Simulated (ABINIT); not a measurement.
# Beyond one shot: BP (P6_3mc), part 2 of 2

Aim: iterate the self-energy on BP (P6_3mc) and follow the gap from cycle to cycle.

ABINIT 10.8.3; LDA and many-body steps on it, plane waves. Known limits of the many-body steps: not at the basis limit; coarse k mesh.

So far. Step 5 (evGW0, cycle 1): Against G0W0 in ABINIT (3×3×2 mesh, 51 bands, screening to 106.1 eV, Godby-Needs plasmon pole), the gap moves by +0.152 eV. This first cycle still uses the starting levels; it takes the full correction, at all points of the mesh, and its linearised value is 1.612 eV. Step 6 (evGW0, cycle 2): Against the cycle before, the gap moves by −0.064 eV.

### 7. evGW0, cycle 3

Level of this step: evGW0 on LDA, plane waves, norm-conserving pseudopotentials (ABINIT).

Contents of run.abi:

```
acell 3*1.0 Angstrom
rprim 
  3.188315636131 0.000000000018 0.000000000000
  -1.594157818081 2.761162336164 0.000000000000
  0.000000000000 0.000000000000 5.290073530000
ntypat 2
znucl 5 15
natom 4
typat 1 1 2 2
xred 
  0.666666666667 0.333333333333 0.500407340000
  0.333333333333 0.666666666667 0.000407340000
  0.666666666667 0.333333333333 0.874592660000
  0.333333333333 0.666666666667 0.374592660000
pp_dirpath "pseudos"
pseudos "B.upf, P.upf"
ecut 34
ngkpt 3 3 2
nshiftk 1
shiftk 0 0 0
kptopt 1
chksymbreak 0
istwfk *1
occopt 1
irdwfk 1
optdriver 4
nband 51
gwcalctyp 10
ecutsigx 34
symsigma 1
nkptgw 6
kptgw 
  0.0000000000 0.0000000000 0.0000000000
  0.3333333333 0.0000000000 0.0000000000
  0.3333333333 0.3333333333 0.0000000000
  0.0000000000 0.0000000000 0.5000000000
  0.3333333333 0.0000000000 0.5000000000
  0.3333333333 0.3333333333 0.5000000000
bdgw 
  1 14
  1 14
  1 14
  1 14
  1 14
  1 14
ecuteps 3.9
irdscr 1
ppmodel 1
irdqps 1
indata_prefix "in"
outdata_prefix "out"
tmpdata_prefix "tmp"
```

Run with:

```sh
OMP_NUM_THREADS=1 mpirun -n 4 abinit run.abi > log
```

Numbers of over 12 decimals in the logs are rounded to 6 here.

The program printed:

```text
.Version 10.8.3 of ABINIT. v10.8.2 released Aug 2026.

 Symmetries : space group P6_3 m c (#186); Bravais hP (primitive hexag.)
[... echo of the input left out ...]
== DATASET  1 ==================================================================
-   mpi_nproc: 4, omp_nthreads: 1 (-1 if OMP is not activated)

--- !DatasetInfo
iteration_state: {dtset: 1, }
dimensions: {natom: 4, nkpt: 6, mband: 51, nsppol: 1, nspinor: 1, nspden: 1, mpw: 2994, }
cutoff_energies: {ecut:  34.0, pawecutdg:  -1.0, }
[...]
.  kptgw no:  4; Maximum DeltaE = (   0.014   0.009) for band index:  1
.  kptgw no:  5; Maximum DeltaE = (   0.018  -0.000) for band index: 13
.  kptgw no:  6; Maximum DeltaE = (   0.019  -0.000) for band index: 13

== END DATASET(S) ==============================================================
================================================================================

 -outvars: echo values of variables after computation  --------
           etotal      0.0000000000E+00
            nband          51
             nkpt           6
          spgroup         186
 [... the other variables as echoed above ...]

 Calculation completed.
```

The job ended after 9.5 s (4 MPI ranks of Arm Neoverse V2, shared host; peak memory 0.59 GiB; 38 s of CPU time).

Numbers from this step:

* quasiparticle gap on the mesh: 1.703 eV
* gap of the density functional on the mesh: 0.9249 eV
* k of the valence top: 0, 0, 0
* k of the conduction bottom: 0.3333, 0.3333, 0
* least direct quasiparticle gap on the computed points: 3.651 eV

Against the cycle before, the gap moves by +0.003 eV.

### 8. Screening, 3×3×2 mesh, 51 bands, screening to 106.1 eV

This step: RPA screening on LDA, plane waves, norm-conserving pseudopotentials.

Contents of run.abi:

```
acell 3*1.0 Angstrom
rprim 
  3.188315636131 0.000000000018 0.000000000000
  -1.594157818081 2.761162336164 0.000000000000
  0.000000000000 0.000000000000 5.290073530000
ntypat 2
znucl 5 15
natom 4
typat 1 1 2 2
xred 
  0.666666666667 0.333333333333 0.500407340000
  0.333333333333 0.666666666667 0.000407340000
  0.666666666667 0.333333333333 0.874592660000
  0.333333333333 0.666666666667 0.374592660000
pp_dirpath "pseudos"
pseudos "B.upf, P.upf"
ecut 34
ngkpt 3 3 2
nshiftk 1
shiftk 0 0 0
kptopt 1
chksymbreak 0
istwfk *1
occopt 1
irdwfk 1
optdriver 3
nband 51
ecuteps 3.9
inclvkb 2
awtr 1
symchi 1
gwcalctyp 10
mbpt_sciss 1.008 eV
nqptdm 1
qptdm 
  0 0 0
indata_prefix "in"
outdata_prefix "out"
tmpdata_prefix "tmp"
```

The program printed:

```text
.Version 10.8.3 of ABINIT. v10.8.2 released Aug 2026.

 Symmetries : space group P6_3 m c (#186); Bravais hP (primitive hexag.)
[... echo of the input left out ...]
== DATASET  1 ==================================================================
-   mpi_nproc: 4, omp_nthreads: 1 (-1 if OMP is not activated)

--- !DatasetInfo
iteration_state: {dtset: 1, }
dimensions: {natom: 4, nkpt: 6, mband: 51, nsppol: 1, nspinor: 1, nspden: 1, mpw: 2994, }
cutoff_energies: {ecut:  34.0, pawecutdg:  -1.0, }
electrons: {nelect:   1.60000000E+01, charge:   0.00000000E+00, occopt:   1.00000000E+00, tsmear:   1.00000000E-02, }

 SCREENING: Calculation of the susceptibility and dielectric matrices

 Based on a program developped by R.W. Godby, V. Olevano, G. Onida, and L. Reining.
 Incorporated in ABINIT by V. Olevano, G.-M. Rignanese, and M. Torrent.
.Using double precision arithmetic ; gwpc =  8

[... cell and pseudopotentials left out ...]
--------------------------------------------------------------------------------

 ==== K-mesh for the wavefunctions ====
 Number of points in the irreducible wedge :     6
[... list of points left out ...]
 Together with 12 symmetry operations and time-reversal symmetry
 yields    18 points in the full Brillouin Zone.

 ==== Q-mesh for the screening function ====
 Number of points in the irreducible wedge :     6
[... list of points left out ...]
 Together with 12 symmetry operations and time-reversal symmetry
 yields    18 points in the full Brillouin Zone.

 setmesh: FFT mesh size selected  =    20x   20x   36
          total number of points  =        14400

 vcoul_init : cutoff-mode = AUXILIARY_FUNCTION
 q-points for optical limit:   1
     1)      0.000010    0.000020    0.000030

 Dielectric matrix will be calculated only for some
 selected q points provided by the user through the input variables
 nqptdm and qptdm

- screening: taking advantage of time-reversal symmetry
- Maximum band index for partially occupied states nbvw = 8
- Remaining bands to be divided among processors   nbcw = 43
- Number of bands treated by each node ~10

 rdqps: reading QP wavefunctions of the previous step
        looking for file in_QPS
 file not found, 1st iteration initialized with KS eigenelements

 screening : performing a first self-consistency
 update of the energies in W by a scissor operator
 applying a scissor operator of [eV] :   1.008

 Number of electrons calculated from density =   16.0000; Expected =   16.0000
 average of density, n =  0.050911
 r_s =    1.6738
 omega_plasma =   21.7651 [eV]

 calculating chi0 at frequencies [eV] :
  1    0.000000E+00    0.000000E+00
  2    0.000000E+00    2.176506E+01

--------------------------------------------------------------------------------
  q-point number  1        q = ( 0.000000, 0.000000, 0.000000) [r.l.u.]
--------------------------------------------------------------------------------
[... chi0 elements left out ...]
 For q-point:  0.000010 0.000020 0.000030
  dielectric constant =  11.1889
  dielectric constant without local fields =  12.2228

  Average fulfillment of the sum rule on Im[epsilon] for q-point    1 :     69.56  [%]
[... wings left out ...]
== END DATASET(S) ==============================================================
================================================================================

 -outvars: echo values of variables after computation  --------
           etotal      0.0000000000E+00
            nband          51
             nkpt           6
          spgroup         186
 [... the other variables as echoed above ...]

 Calculation completed.
```

Elapsed: 2.5 s, on 4 MPI ranks; peak memory 0.11 GiB.

This step gave:

* ε∞ with local fields, on this mesh, along the program's q direction: 11.19
* the same without local fields: 12.22
* plasma frequency: 21.77 eV
* plane waves in the screening matrix: 123

This screening uses the functional's bands under a rigid shift, the mean opening of the cycle before.

### 9. Screening, 3×3×2 mesh, 51 bands, screening to 106.1 eV

This step: RPA screening on LDA from quasiparticle energies, plane waves, norm-conserving pseudopotentials.

Changes to run.abi since step 8:

```diff
@@ -31,7 +31,11 @@
 symchi 1
+irdqps 1
 gwcalctyp 10
-mbpt_sciss 1.008 eV
-nqptdm 1
+nqptdm 5
 qptdm 
-  0 0 0
+  0.3333333333 0.0000000000 0.0000000000
+  0.3333333333 0.3333333333 0.0000000000
+  0.0000000000 0.0000000000 0.5000000000
+  0.3333333333 0.0000000000 0.5000000000
+  0.3333333333 0.3333333333 0.5000000000
 indata_prefix "in"
```

Contents of mrgscr.stdin:

```
2
merged
q0_SCR
out_SCR
1
```

Run with:

```sh
OMP_NUM_THREADS=1 mpirun -n 4 abinit run.abi > log; mrgscr < mrgscr.stdin
```

The program printed:

```text
.Version 10.8.3 of ABINIT. v10.8.2 released Aug 2026.

 Symmetries : space group P6_3 m c (#186); Bravais hP (primitive hexag.)
[... echo of the input left out ...]
== DATASET  1 ==================================================================
-   mpi_nproc: 4, omp_nthreads: 1 (-1 if OMP is not activated)

--- !DatasetInfo
iteration_state: {dtset: 1, }
dimensions: {natom: 4, nkpt: 6, mband: 51, nsppol: 1, nspinor: 1, nspden: 1, mpw: 2994, }
cutoff_energies: {ecut:  34.0, pawecutdg:  -1.0, }
[...]
q-point number  1        q = ( 0.333333, 0.000000, 0.000000) [r.l.u.]
--------------------------------------------------------------------------------
[... chi0 elements left out ...]
  Average fulfillment of the sum rule on Im[epsilon] for q-point    2 :     77.54  [%]

--------------------------------------------------------------------------------
  q-point number  2        q = ( 0.333333, 0.333333, 0.000000) [r.l.u.]
--------------------------------------------------------------------------------
[... chi0 elements left out ...]
  Average fulfillment of the sum rule on Im[epsilon] for q-point    3 :     73.41  [%]

 [... 3 further q-points ...]
```

Run time: 2.6 s. Hardware: 4 MPI ranks; peak memory 0.09 GiB; 10 s of CPU time.

This step gave:

```yaml
plasma_frequency: 21.77 eV
plane_waves_in_the_screening_matrix: 123
```

This screening reads the quasiparticle levels of the cycle before.

### 10. evGW, cycle 1

This step: evGW on LDA, plane waves, norm-conserving pseudopotentials.

Changes to run.abi since step 9:

```diff
@@ -25,12 +25,10 @@
 irdwfk 1
-optdriver 3
+optdriver 4
 nband 51
-ecuteps 3.9
-inclvkb 2
-awtr 1
-symchi 1
-irdqps 1
 gwcalctyp 10
-nqptdm 5
-qptdm 
+ecutsigx 34
+symsigma 1
+nkptgw 6
+kptgw 
+  0.0000000000 0.0000000000 0.0000000000
   0.3333333333 0.0000000000 0.0000000000
@@ -40,2 +38,13 @@
   0.3333333333 0.3333333333 0.5000000000
+bdgw 
+  1 14
+  1 14
+  1 14
+  1 14
+  1 14
+  1 14
+ecuteps 3.9
+irdscr 1
+ppmodel 1
+irdqps 1
 indata_prefix "in"
```

Run with:

```sh
OMP_NUM_THREADS=1 mpirun -n 4 abinit run.abi > log
```

The program printed:

```text
.Version 10.8.3 of ABINIT. v10.8.2 released Aug 2026.

 Symmetries : space group P6_3 m c (#186); Bravais hP (primitive hexag.)
[... echo of the input left out ...]
== DATASET  1 ==================================================================
-   mpi_nproc: 4, omp_nthreads: 1 (-1 if OMP is not activated)

--- !DatasetInfo
iteration_state: {dtset: 1, }
dimensions: {natom: 4, nkpt: 6, mband: 51, nsppol: 1, nspinor: 1, nspden: 1, mpw: 2994, }
cutoff_energies: {ecut:  34.0, pawecutdg:  -1.0, }
[...]
.  kptgw no:  4; Maximum DeltaE = (  -0.221   0.005) for band index:  2
.  kptgw no:  5; Maximum DeltaE = (  -0.204   0.031) for band index:  1
.  kptgw no:  6; Maximum DeltaE = (  -0.192   0.030) for band index:  1

== END DATASET(S) ==============================================================
================================================================================

 -outvars: echo values of variables after computation  --------
           etotal      0.0000000000E+00
            nband          51
             nkpt           6
          spgroup         186
 [... the other variables as echoed above ...]

 Calculation completed.
```

Elapsed: 9.5 s, on 4 MPI ranks; peak memory 0.59 GiB; 38 s of CPU time.

This step gave:

```
quasiparticle gap on the mesh                         : 1.799 eV
gap of the density functional on the mesh             : 0.9249 eV
k of the valence top                                  : 0, 0, 0
k of the conduction bottom                            : 0.3333, 0.3333, 0
least direct quasiparticle gap on the computed points : 3.759 eV
```

Against G0W0 in ABINIT (3×3×2 mesh, 51 bands, screening to 106.1 eV, Godby-Needs plasmon pole), the gap moves by +0.187 eV.

### 11. Screening, 3×3×2 mesh, 51 bands, screening to 106.1 eV

This step: RPA screening on LDA, plane waves, norm-conserving pseudopotentials.

Contents of run.abi:

```
acell 3*1.0 Angstrom
rprim 
  3.188315636131 0.000000000018 0.000000000000
  -1.594157818081 2.761162336164 0.000000000000
  0.000000000000 0.000000000000 5.290073530000
ntypat 2
znucl 5 15
natom 4
typat 1 1 2 2
xred 
  0.666666666667 0.333333333333 0.500407340000
  0.333333333333 0.666666666667 0.000407340000
  0.666666666667 0.333333333333 0.874592660000
  0.333333333333 0.666666666667 0.374592660000
pp_dirpath "pseudos"
pseudos "B.upf, P.upf"
ecut 34
ngkpt 3 3 2
nshiftk 1
shiftk 0 0 0
kptopt 1
chksymbreak 0
istwfk *1
occopt 1
irdwfk 1
optdriver 3
nband 51
ecuteps 3.9
inclvkb 2
awtr 1
symchi 1
gwcalctyp 10
mbpt_sciss 1.135 eV
nqptdm 1
qptdm 
  0 0 0
indata_prefix "in"
outdata_prefix "out"
tmpdata_prefix "tmp"
```

The program printed:

```text
.Version 10.8.3 of ABINIT. v10.8.2 released Aug 2026.

 Symmetries : space group P6_3 m c (#186); Bravais hP (primitive hexag.)
[... echo of the input left out ...]
== DATASET  1 ==================================================================
-   mpi_nproc: 4, omp_nthreads: 1 (-1 if OMP is not activated)

--- !DatasetInfo
iteration_state: {dtset: 1, }
dimensions: {natom: 4, nkpt: 6, mband: 51, nsppol: 1, nspinor: 1, nspden: 1, mpw: 2994, }
cutoff_energies: {ecut:  34.0, pawecutdg:  -1.0, }
[...]
[... chi0 elements left out ...]
 For q-point:  0.000010 0.000020 0.000030
  dielectric constant =  11.0072
  dielectric constant without local fields =  12.0095

  Average fulfillment of the sum rule on Im[epsilon] for q-point    1 :     70.02  [%]
[... wings left out ...]
== END DATASET(S) ==============================================================
================================================================================

 -outvars: echo values of variables after computation  --------
           etotal      0.0000000000E+00
            nband          51
             nkpt           6
          spgroup         186
 [... the other variables as echoed above ...]

 Calculation completed.
```

It took 2.5 s on 4 MPI ranks; peak memory 0.11 GiB.

This step gave:

| Property | Result |
| --- | --- |
| ε∞ with local fields, on this mesh, along the program's q direction | 11.01 |
| the same without local fields | 12.01 |
| plasma frequency | 21.77 eV |
| plane waves in the screening matrix | 123 |

This screening uses the functional's bands under a rigid shift, the mean opening of the cycle before.

### 12. Screening, 3×3×2 mesh, 51 bands, screening to 106.1 eV

This step: RPA screening on LDA from quasiparticle energies, plane waves, norm-conserving pseudopotentials.

Changes to run.abi since step 11:

```diff
@@ -31,7 +31,11 @@
 symchi 1
+irdqps 1
 gwcalctyp 10
-mbpt_sciss 1.135 eV
-nqptdm 1
+nqptdm 5
 qptdm 
-  0 0 0
+  0.3333333333 0.0000000000 0.0000000000
+  0.3333333333 0.3333333333 0.0000000000
+  0.0000000000 0.0000000000 0.5000000000
+  0.3333333333 0.0000000000 0.5000000000
+  0.3333333333 0.3333333333 0.5000000000
 indata_prefix "in"
```

mrgscr.stdin is that of step 9.

Run with:

```sh
OMP_NUM_THREADS=1 mpirun -n 4 abinit run.abi > log; mrgscr < mrgscr.stdin
```

The program printed:

```text
.Version 10.8.3 of ABINIT. v10.8.2 released Aug 2026.

 Symmetries : space group P6_3 m c (#186); Bravais hP (primitive hexag.)
[... echo of the input left out ...]
== DATASET  1 ==================================================================
-   mpi_nproc: 4, omp_nthreads: 1 (-1 if OMP is not activated)

--- !DatasetInfo
iteration_state: {dtset: 1, }
dimensions: {natom: 4, nkpt: 6, mband: 51, nsppol: 1, nspinor: 1, nspden: 1, mpw: 2994, }
cutoff_energies: {ecut:  34.0, pawecutdg:  -1.0, }
[...]
q-point number  1        q = ( 0.333333, 0.000000, 0.000000) [r.l.u.]
--------------------------------------------------------------------------------
[... chi0 elements left out ...]
  Average fulfillment of the sum rule on Im[epsilon] for q-point    2 :     78.31  [%]

--------------------------------------------------------------------------------
  q-point number  2        q = ( 0.333333, 0.333333, 0.000000) [r.l.u.]
--------------------------------------------------------------------------------
[... chi0 elements left out ...]
  Average fulfillment of the sum rule on Im[epsilon] for q-point    3 :     74.04  [%]

 [... 3 further q-points ...]
```

Elapsed: 2.6 s, on 4 MPI ranks; peak memory 0.09 GiB; 10 s of CPU time.

This step gave:

* plasma frequency: 21.77 eV
* plane waves in the screening matrix: 123

This screening reads the quasiparticle levels of the cycle before.

### 13. evGW, cycle 2

This step: evGW on LDA, plane waves, norm-conserving pseudopotentials.

Changes to run.abi since step 12:

```diff
@@ -25,12 +25,10 @@
 irdwfk 1
-optdriver 3
+optdriver 4
 nband 51
-ecuteps 3.9
-inclvkb 2
-awtr 1
-symchi 1
-irdqps 1
 gwcalctyp 10
-nqptdm 5
-qptdm 
+ecutsigx 34
+symsigma 1
+nkptgw 6
+kptgw 
+  0.0000000000 0.0000000000 0.0000000000
   0.3333333333 0.0000000000 0.0000000000
@@ -40,2 +38,13 @@
   0.3333333333 0.3333333333 0.5000000000
+bdgw 
+  1 14
+  1 14
+  1 14
+  1 14
+  1 14
+  1 14
+ecuteps 3.9
+irdscr 1
+ppmodel 1
+irdqps 1
 indata_prefix "in"
```

Run with:

```sh
OMP_NUM_THREADS=1 mpirun -n 4 abinit run.abi > log
```

The program printed:

```text
.Version 10.8.3 of ABINIT. v10.8.2 released Aug 2026.

 Symmetries : space group P6_3 m c (#186); Bravais hP (primitive hexag.)
[... echo of the input left out ...]
== DATASET  1 ==================================================================
-   mpi_nproc: 4, omp_nthreads: 1 (-1 if OMP is not activated)

--- !DatasetInfo
iteration_state: {dtset: 1, }
dimensions: {natom: 4, nkpt: 6, mband: 51, nsppol: 1, nspinor: 1, nspden: 1, mpw: 2994, }
cutoff_energies: {ecut:  34.0, pawecutdg:  -1.0, }
[...]
.  kptgw no:  4; Maximum DeltaE = (  -0.000   0.021) for band index:  2
.  kptgw no:  5; Maximum DeltaE = (  -0.010   0.024) for band index:  1
.  kptgw no:  6; Maximum DeltaE = (   0.019   0.023) for band index:  1

== END DATASET(S) ==============================================================
================================================================================

 -outvars: echo values of variables after computation  --------
           etotal      0.0000000000E+00
            nband          51
             nkpt           6
          spgroup         186
 [... the other variables as echoed above ...]

 Calculation completed.
```

The job ended after 9.5 s (4 MPI ranks; peak memory 0.59 GiB).

This step gave:

```
quasiparticle gap on the mesh                         : 1.806 eV
gap of the density functional on the mesh             : 0.9249 eV
k of the valence top                                  : 0, 0, 0
k of the conduction bottom                            : 0.3333, 0.3333, 0
least direct quasiparticle gap on the computed points : 3.766 eV
```

Against the cycle before, the gap moves by +0.007 eV.

### 14. Side by side

Times are wall times on 4 MPI ranks of Arm Neoverse V2, shared host, good to a factor of about two. A run's time includes the screening step that it read.

```
           run   mesh  bands  screening cutoff (eV)  DFT gap (eV)  gap on the mesh (eV)  direct (eV)  ε∞ used   time
          G0W0  3×3×2     51                  106.1         0.925                 1.612        3.541    12.93  5.9 s
evGW0, cycle 1  3×3×2     51                  106.1         0.925                 1.764        3.743    12.93   13 s
evGW0, cycle 2  3×3×2     51                  106.1         0.925                 1.700        3.642    12.93   13 s
evGW0, cycle 3  3×3×2     51                  106.1         0.925                 1.703        3.651    12.93   13 s
 evGW, cycle 1  3×3×2     51                  106.1         0.925                 1.799        3.759    11.19   15 s
 evGW, cycle 2  3×3×2     51                  106.1         0.925                 1.806        3.766    11.01   15 s
```

### 15. What came out

```json
{
  "G0W0": "1.612 eV",
  "evGW0, cycle 1": "1.764 eV",
  "evGW0, cycle 2": "1.700 eV",
  "evGW0, cycle 3": "1.703 eV",
  "evGW, cycle 1": "1.799 eV",
  "evGW, cycle 2": "1.806 eV",
  "known limits": "not at the basis limit; coarse k mesh"
}
```

Only the bands that the input lists are updated; the others, empty or deep, keep the functional's energies or take a rigid shift. The evGW loop starts from the last levels of evGW0, so its cycles and time come on top of those. evGW0 ends at 1.70 eV, +0.09 eV from G0W0, after 3 cycles that took 28 s beside the first screening; the last moved the gap by 0.003 eV. evGW ends at 1.81 eV, +0.19 eV from G0W0, after 2 cycles that took 29 s beside the first screening; the last moved the gap by 0.007 eV. The first cycle of evGW0 takes the full correction, without the factor Z, so it overshoots the one-shot value. Bands and cutoff are finite, so the gap is not at the basis limit. The miss can reach some tenths of an eV and take either sign; the mesh is an error of its own. The 3×3×2 mesh is coarse for this cell, which bears on the long-range parts of exchange and screening. In the updated screening the q = 0 part is built from Kohn-Sham bands under a rigid shift, the other q from the quasiparticle levels.

[Paths, hosts, dates, memory and timing lines, banners, echoed tables and standing remarks are left out of the program output.]

[Logs are printed without paths, hosts, clocks, repeated set-up lines and the standing remarks that a program may print on its own settings, such as how far it seeks lower states.]

[Runs of the session that timed out or met a known fault of the program may be left out.]

[Hosts, paths, dates, database ids (printed as entryN), source tags and the programs' standing remarks are cut or masked in the printed files.]

[G0W0 gaps are taken among the corrected bands and points alone; a level outside them can change the order at an edge.]

[Where the unnamed code stands beside ABINIT at settings called matched, ABINIT's density can come from a denser mesh and the files from another edition; pairs whose starting gaps differed by over 0.03 eV were left out, so agreement reads better than it is.]
